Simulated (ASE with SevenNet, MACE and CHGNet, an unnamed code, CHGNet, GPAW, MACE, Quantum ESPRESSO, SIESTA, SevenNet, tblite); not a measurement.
**CsCl-type MgTl, displaced supercell (54 atoms) in machine-learned potentials**

Wanted: machine-learned potentials inputs and outputs for CsCl-type MgTl, displaced supercell (54 atoms), checked against a plane-wave reference.

Calculated with ASE with SevenNet, MACE and CHGNet; the method is named at each step.

The database entry behind the starting cell differs from later determinations by our own check (0.1 to 0.3 % short, probably kX units), so it need not match the best structure at ambient conditions.

### Step 1. Starting point

The cell holds 54 atoms: 27 Mg and 27 Tl. Cell: a = 10.884 Å, b = 10.884 Å, c = 10.884 Å, α = 90.0°, β = 90.0°, γ = 90.0°. It derives from MgTl (CsCl-type), repeated 3×3×3. CsCl-type MgTl (a = 3.628 Å), 3 x 3 x 3 conventional cells; every coordinate displaced by a Gaussian of 0.05 Å. Then every atom was moved at random, 0.03 Å r.m.s. a Cartesian component.

The yardstick, on the same geometry:

* method: Kohn-Sham DFT, PBE, PAW, plane waves (unnamed code); cutoff 420 eV, Γ point, fermi-dirac smearing of 0.05 eV; PAW set soft_2
* r.m.s. force component: 0.1291 eV/Å
* longest force: 0.5555 eV/Å
* pressure: 6.026 GPa
* SCF cycles: 8
* time: 17 s on 4 threads of Arm Neoverse V1, shared host
* CPU time: 61 s

### Step 2. SevenNet l3i5 potential

Method: machine-learned interatomic potential SevenNet l3i5, trained on PBE(+U) plane-wave data.

run.py reads:

```python
import numpy as np
from ase.io import read
import mlip  # loads the published weights by name

atoms = read("structure.xyz")
atoms.calc = mlip.calc("7net-l3i5")
energy = atoms.get_potential_energy()
forces = atoms.get_forces()
print(f"energy {energy:.6f} eV")
print("forces (eV/A)")
for i, (a, f) in enumerate(zip(atoms, forces)):
    print(f"{i:4d} {a.symbol:2s} {f[0]:10.5f} {f[1]:10.5f} {f[2]:10.5f}")
stress = -atoms.get_stress(voigt=False) * 160.21766
print("stress (GPa, compression positive)")
for row in stress:
    print(" ".join(f"{x:10.4f}" for x in row))
```

structure.xyz reads:

```xyz
54
Lattice="10.88400 0.00000 0.00000 0.00000 10.88400 0.00000 0.00000 0.00000 10.88400" Properties=species:S:1:pos:R:3 pbc="T T T"
Mg 0.00599 0.01339 10.83328
Tl 1.81197 1.73578 1.80914
Mg 10.88019 10.86713 3.65594
Tl 1.83863 1.83874 5.43721
Mg 10.88150 0.05801 7.27530
Tl 1.76985 1.82351 9.06049
Mg 10.76613 3.57246 10.85004
Tl 1.72228 5.48543 1.70411
Mg 0.05486 3.64135 3.60478
Tl 1.70160 5.47258 5.38878
Mg 10.87616 3.62154 7.25854
Tl 1.78367 5.49620 9.03720
Mg 0.01861 7.25484 0.01132
Tl 1.78955 9.04939 1.87455
Mg 0.01393 7.16472 3.65245
Tl 1.84027 9.10566 5.46867
Mg 10.85853 7.26017 7.27672
Tl 1.86606 9.12721 9.08955
Mg 3.67988 0.00729 0.00218
Tl 5.44907 1.89795 1.65524
Mg 3.67607 0.07031 3.59324
Tl 5.45408 1.81665 5.39694
Mg 3.66443 10.86724 7.16407
Tl 5.45060 1.82100 9.27186
Mg 3.61980 3.59216 10.80727
Tl 5.43177 5.53223 1.85518
Mg 3.64723 3.60990 3.59716
Tl 5.44385 5.51427 5.43275
Mg 3.65681 3.67531 7.25810
Tl 5.33098 5.39074 9.02784
Mg 3.63656 7.33843 0.00457
Tl 5.42654 9.08651 1.76027
Mg 3.68119 7.16603 3.62938
Tl 5.38638 9.08520 5.50915
Mg 3.67455 7.28118 7.30480
Tl 5.38029 9.08324 8.93794
Mg 7.28009 0.09219 10.84656
Tl 9.06517 1.84799 1.69518
Mg 7.29369 10.86289 3.61860
Tl 9.10795 1.87673 5.48477
Mg 7.33636 10.87410 7.29816
Tl 9.05701 1.78258 9.02610
Mg 7.29870 3.65648 0.00261
Tl 9.13385 5.44962 1.80827
Mg 7.24319 3.55700 3.59139
Tl 8.99693 5.42774 5.53343
Mg 7.19378 3.55047 7.19062
Tl 9.05092 5.40510 9.20493
Mg 7.24853 7.23830 10.83034
Tl 9.01369 9.09979 1.86193
Mg 7.28999 7.22360 3.56549
Tl 9.09609 9.07867 5.41566
Mg 7.29848 7.26072 7.25832
Tl 9.07704 9.07432 9.08629
```

Command:

```bash
$ OMP_NUM_THREADS=1 python run.py > output.txt
```

Output:

```text
energy -107.522011 eV
forces (eV/A)
   0 Mg   -0.01337   -0.09404    0.09384
   1 Tl   -0.03311    0.13033   -0.03755
   2 Mg   -0.03727    0.08709   -0.03127
   3 Tl   -0.01622   -0.00015    0.01179
   4 Mg    0.03558   -0.12222   -0.06140
   5 Tl    0.15105    0.03127   -0.01741
   6 Mg    0.28731    0.02077    0.00140
   7 Tl    0.26792   -0.18643    0.06179
   8 Mg   -0.08705   -0.08873   -0.02983
   9 Tl    0.26971   -0.07525    0.17299
  10 Mg    0.03742    0.08169    0.03466
  11 Tl    0.00836   -0.06178    0.04436
  12 Mg   -0.08300    0.19212   -0.09054
  13 Tl    0.01252    0.03150   -0.00606
  14 Mg   -0.11660    0.19369   -0.00509
  15 Tl   -0.04700   -0.08945   -0.06863
  16 Mg   -0.02299    0.02969    0.01299
  17 Tl   -0.11093   -0.02969   -0.04468
  18 Mg   -0.14700   -0.08922    0.02460
  19 Tl   -0.02566   -0.07849    0.40230
  20 Mg    0.04067   -0.06927    0.00164
  21 Tl   -0.01083   -0.04170    0.07254
  22 Mg   -0.06774    0.26258    0.14539
  23 Tl   -0.02821   -0.00004   -0.60137
[...]
46 Mg   -0.05135    0.06962    0.14703
  47 Tl    0.01590    0.11628   -0.35263
  48 Mg   -0.08564    0.05590    0.01878
  49 Tl    0.14248   -0.05192   -0.17292
  50 Mg   -0.01635    0.08321    0.11840
  51 Tl   -0.02847   -0.04340    0.04410
  52 Mg   -0.01562   -0.00024    0.09598
  53 Tl    0.02117   -0.05278    0.03863
stress (GPa, compression positive)
    2.2911    -0.0177     0.0341
   -0.0177     2.2782     0.0076
    0.0341     0.0076     2.3003
```

Banners, paths, timers and routine set-up lines are dropped from the logs unmarked, and long logs keep their key lines alone; longer cuts are marked.

Numbers from this run, and their distance from the reference:

```
r.m.s. force component                  : 0.1301 eV/Å
r.m.s. difference of force components   : 58.81 meV/Å
longest difference of force vectors     : 232.2 meV/Å
force difference over r.m.s. force      : 45.57 %
slope of forces against the reference's : 0.9046
correlation of force components         : 0.8971
pressure                                : 2.29 GPa
pressure difference                     : -3.736 GPa
```

Length of the force difference by element (eV/Å):

| element | atoms | mean | most |
| --- | --- | --- | --- |
| Mg | 27 | 0.070 | 0.12 |
| Tl | 27 | 0.11 | 0.23 |

The surroundings of Tl24, which bears the longest force, nearest first, numbered as they follow in the input and with coordinates relative to it.

| atom | x | y | z | distance (Å) | bonds | Fx | Fy | Fz (eV/Å) |
| --- | --- | --- | --- | --- | --- | --- | --- | --- |
| Tl24 | 0.00 | 0.00 | 0.00 | 0.00 | 14 | -0.028 | 0.000 | -0.601 |
| Mg37 | 1.83 | -1.73 | 1.57 | 2.97 | 14 | 0.032 | -0.323 | 0.053 |
| Mg25 | -1.83 | 1.77 | 1.54 | 2.97 | 14 | -0.218 | 0.192 | 0.151 |
| Mg19 | -1.77 | -1.81 | 1.61 | 3.01 | 14 | -0.147 | -0.089 | 0.025 |
| Mg43 | 1.85 | 1.84 | 1.61 | 3.06 | 14 | -0.085 | 0.138 | 0.011 |
| Mg47 | 1.74 | 1.73 | -2.08 | 3.22 | 14 | -0.051 | 0.070 | 0.147 |
| Tl20 | 0.00 | 0.08 | 3.27 | 3.27 | 14 | -0.026 | -0.078 | 0.402 |
| Mg29 | -1.79 | 1.85 | -2.01 | 3.27 | 14 | -0.095 | -0.137 | -0.106 |
| Mg41 | 1.89 | -1.83 | -1.97 | 3.29 | 14 | -0.138 | 0.027 | -0.115 |
| Mg23 | -1.79 | -1.84 | -2.11 | 3.32 | 14 | -0.068 | 0.263 | 0.145 |
| Tl30 | -0.12 | 3.57 | -0.24 | 3.58 | 14 | 0.259 | 0.128 | 0.142 |
| Tl42 | 3.61 | -0.04 | -0.25 | 3.61 | 14 | -0.011 | 0.123 | -0.010 |
| Tl36 | -0.07 | -3.62 | -0.33 | 3.64 | 14 | 0.220 | 0.056 | 0.279 |
| Tl6 | -3.68 | 0.00 | -0.21 | 3.69 | 14 | 0.151 | 0.031 | -0.017 |
| Tl22 | 0.00 | 0.00 | -3.87 | 3.87 | 14 | -0.011 | -0.042 | 0.073 |

Atoms are counted from 1 here, from 0 in the log.

Forces lie 46 % from the reference's.

### Step 3. MACE MP-0b2 small potential

Method: machine-learned interatomic potential MACE MP-0b2 small, trained on PBE(+U) plane-wave data.

run.py, as its differences from that of step 2:

```diff
@@ -5,3 +5,3 @@
 atoms = read("structure.xyz")
-atoms.calc = mlip.calc("7net-l3i5")
+atoms.calc = mlip.calc("mace-mp-0b2-small")
 energy = atoms.get_potential_energy()
```

structure.xyz is that of step 2.

Output:

```text
energy -108.190905 eV
forces (eV/A)
   0 Mg   -0.01265   -0.06634    0.07694
   1 Tl   -0.03236    0.09059   -0.01241
   2 Mg   -0.02551    0.08879   -0.02053
   3 Tl    0.04184    0.03963    0.01622
   4 Mg    0.02746   -0.12514   -0.06918
   5 Tl    0.10547    0.02121   -0.04779
   6 Mg    0.26202    0.00505   -0.01588
   7 Tl    0.22147   -0.16291    0.01998
   8 Mg   -0.08307   -0.07083   -0.02474
   9 Tl    0.18462   -0.04125    0.11826
  10 Mg    0.03124    0.06963    0.04884
  11 Tl    0.00215   -0.05692   -0.00060
  12 Mg   -0.06631    0.16140   -0.07858
  13 Tl    0.02798    0.03185    0.01689
  14 Mg   -0.09436    0.15005   -0.02208
  15 Tl   -0.05604   -0.09306   -0.05396
  16 Mg   -0.00246    0.02961    0.01009
  17 Tl   -0.10173   -0.00684   -0.01143
  18 Mg   -0.13375   -0.08716    0.00547
  19 Tl    0.00896   -0.02603    0.37582
  20 Mg    0.03227   -0.07873   -0.01278
  21 Tl    0.01723   -0.05263    0.01354
  22 Mg   -0.05772    0.22854    0.15402
  23 Tl   -0.00557   -0.01850   -0.51741
[...]
46 Mg   -0.02832    0.06671    0.15740
  47 Tl   -0.04779    0.07149   -0.24064
  48 Mg   -0.06706    0.05757    0.01456
  49 Tl    0.06154   -0.00900   -0.10375
  50 Mg   -0.00027    0.05245    0.10063
  51 Tl    0.00592   -0.03710    0.02485
  52 Mg   -0.01252   -0.00216    0.07456
  53 Tl    0.02123   -0.07567    0.05502
stress (GPa, compression positive)
    1.5853    -0.0102     0.0260
   -0.0102     1.5636     0.0040
    0.0260     0.0040     1.6380
```

Compared with the plane-wave run:

| Item | Value |
| --- | --- |
| r.m.s. force component | 0.1077 eV/Å |
| r.m.s. difference of force components | 55.63 meV/Å |
| longest difference of force vectors | 177.7 meV/Å |
| force difference over r.m.s. force | 43.1 % |
| slope of forces against the reference's | 0.7555 |
| correlation of force components | 0.9051 |
| pressure | 1.596 GPa |
| pressure difference | -4.43 GPa |

Against the first run (46 %), the force difference from the reference is 43 %.

### Step 4. CHGNet r2SCAN potential

Method: machine-learned interatomic potential CHGNet r2SCAN, trained on r2SCAN plane-wave data.

run.py, as its differences from that of step 3:

```diff
@@ -5,3 +5,3 @@
 atoms = read("structure.xyz")
-atoms.calc = mlip.calc("mace-mp-0b2-small")
+atoms.calc = mlip.calc("chgnet-r2scan")
 energy = atoms.get_potential_energy()
```

structure.xyz is that of step 3.

Output:

```text
CHGNet vr2scan initialized with 412,525 parameters
CHGNet will run on cpu
energy -1549.573975 eV
forces (eV/A)
   0 Mg    0.00807   -0.02823    0.03576
   1 Tl   -0.00962    0.01531    0.01673
   2 Mg    0.00506    0.00669   -0.00980
   3 Tl    0.00694    0.00690   -0.00820
   4 Mg    0.01832   -0.03008   -0.02258
   5 Tl    0.03268    0.00739   -0.00987
   6 Mg    0.06493    0.01397    0.00484
   7 Tl    0.05199   -0.01380    0.02423
   8 Mg   -0.00776   -0.02204    0.00378
   9 Tl    0.02622   -0.01136    0.00625
  10 Mg    0.01286    0.02547   -0.01205
  11 Tl   -0.00248   -0.01340   -0.00842
  12 Mg   -0.00544    0.02325   -0.00349
  13 Tl    0.00585    0.01083    0.00503
  14 Mg    0.00318    0.03744    0.01017
  15 Tl   -0.01859   -0.00946   -0.02363
  16 Mg    0.00858    0.00383   -0.00327
  17 Tl   -0.03455   -0.00712   -0.01651
  18 Mg   -0.02563   -0.00701    0.00271
  19 Tl   -0.00509   -0.00348    0.08394
  20 Mg   -0.00503   -0.02810   -0.00131
  21 Tl    0.00490    0.00080   -0.00822
  22 Mg   -0.00636    0.02987    0.01497
  23 Tl   -0.02147   -0.00088   -0.07679
[...]
46 Mg    0.00113    0.02444    0.00984
  47 Tl   -0.00559    0.02659   -0.05676
  48 Mg   -0.00709    0.01395    0.00879
  49 Tl    0.00506    0.00100   -0.00432
  50 Mg   -0.00801    0.01487    0.01633
  51 Tl   -0.00820   -0.00174    0.00779
  52 Mg   -0.00366   -0.00838   -0.00421
  53 Tl    0.00504   -0.02147   -0.00039
stress (GPa, compression positive)
    0.2426     0.0025     0.0044
    0.0025     0.2305    -0.0051
    0.0044    -0.0051     0.2638
```

Against the reference:

```yaml
r_m_s_force_component: 0.02176 eV/Å
r_m_s_difference_of_force_components: 113.6 meV/Å
longest_difference_of_force_vectors: 480.9 meV/Å
force_difference_over_r_m_s_force: 88 %
slope_of_forces_against_the_reference_s: 0.127
correlation_of_force_components: 0.7534
pressure: 0.2456 GPa
pressure_difference: -5.78 GPa
```

Against the first run (46 %), the force difference from the reference is 88 %; this potential was trained at another functional than the reference's, which explains only part of so large a difference.

### Step 5. Side by side

Differences are against the plane-wave reference, forces as r.m.s. over components; share is that over the reference's r.m.s. force, slope the least-squares factor from reference forces to these. Total energies of different programs have different zeros and aren't compared.

| run | Δ force, r.m.s. (meV/Å) | share (%) | slope | Δ pressure (GPa) | cores | CPU time | memory (GiB) |
| --- | --- | --- | --- | --- | --- | --- | --- |
| reference | - | - | - | - | 4 | 61 s | 1.6 |
| SevenNet l3i5 potential | 58.8 | 45.6 | 0.905 | -3.74 | 1 | - | - |
| MACE MP-0b2 small potential | 55.6 | 43.1 | 0.755 | -4.43 | 1 | - | - |
| CHGNet r2SCAN potential | 114 | 88.0 | 0.127 | -5.78 | 1 | - | - |

CPU time is summed over cores on a shared host, where runs went side by side, so it is rough. Memory under MPI is the largest rank's times the ranks.

### Step 6. Summary of results

| Quantity | Value |
| --- | --- |
| nearest in forces | MACE MP-0b2 small potential, 43 % |

In words: Machine-learned potentials differ by 43 % (MACE MP-0b2 small potential) to 88 % (CHGNet r2SCAN potential); they were trained on other programs' data, some at another functional. Among those trained on PBE data the slope goes as low as 0.76. The electron count is odd in unnamed-code plane waves (reference), and they have no spin polarisation, so the unpaired electron is spread evenly over both spins. Machine-learned potentials mimic data converged in k, so the reference's own k-point error enters their differences. The reference's pressure of 6.0 GPa says that the cell would expand at this level of theory. The electron count is odd and the run has no spin polarisation, so levels at the top are partly filled by construction. The electronic-structure runs sample only Γ, in a cell whose shortest periodic width is 11 Å, which is coarse for a cell with partly filled levels. Spin–orbit coupling is left out, which matters for the levels of the heavy elements.

[Also dropped from logs without a mark: logging warnings of Python, and SIESTA's first energy breakdown and zero terms.]

[Logs are printed without paths, hosts, clocks, repeated set-up lines and the standing remarks that a program may print on its own settings, such as how far it seeks lower states.]

[Hosts, paths, dates, database ids (printed as entryN), source tags and the programs' standing remarks are cut or masked in the printed files.]

[This study's Quantum ESPRESSO runs used version 7.5.]
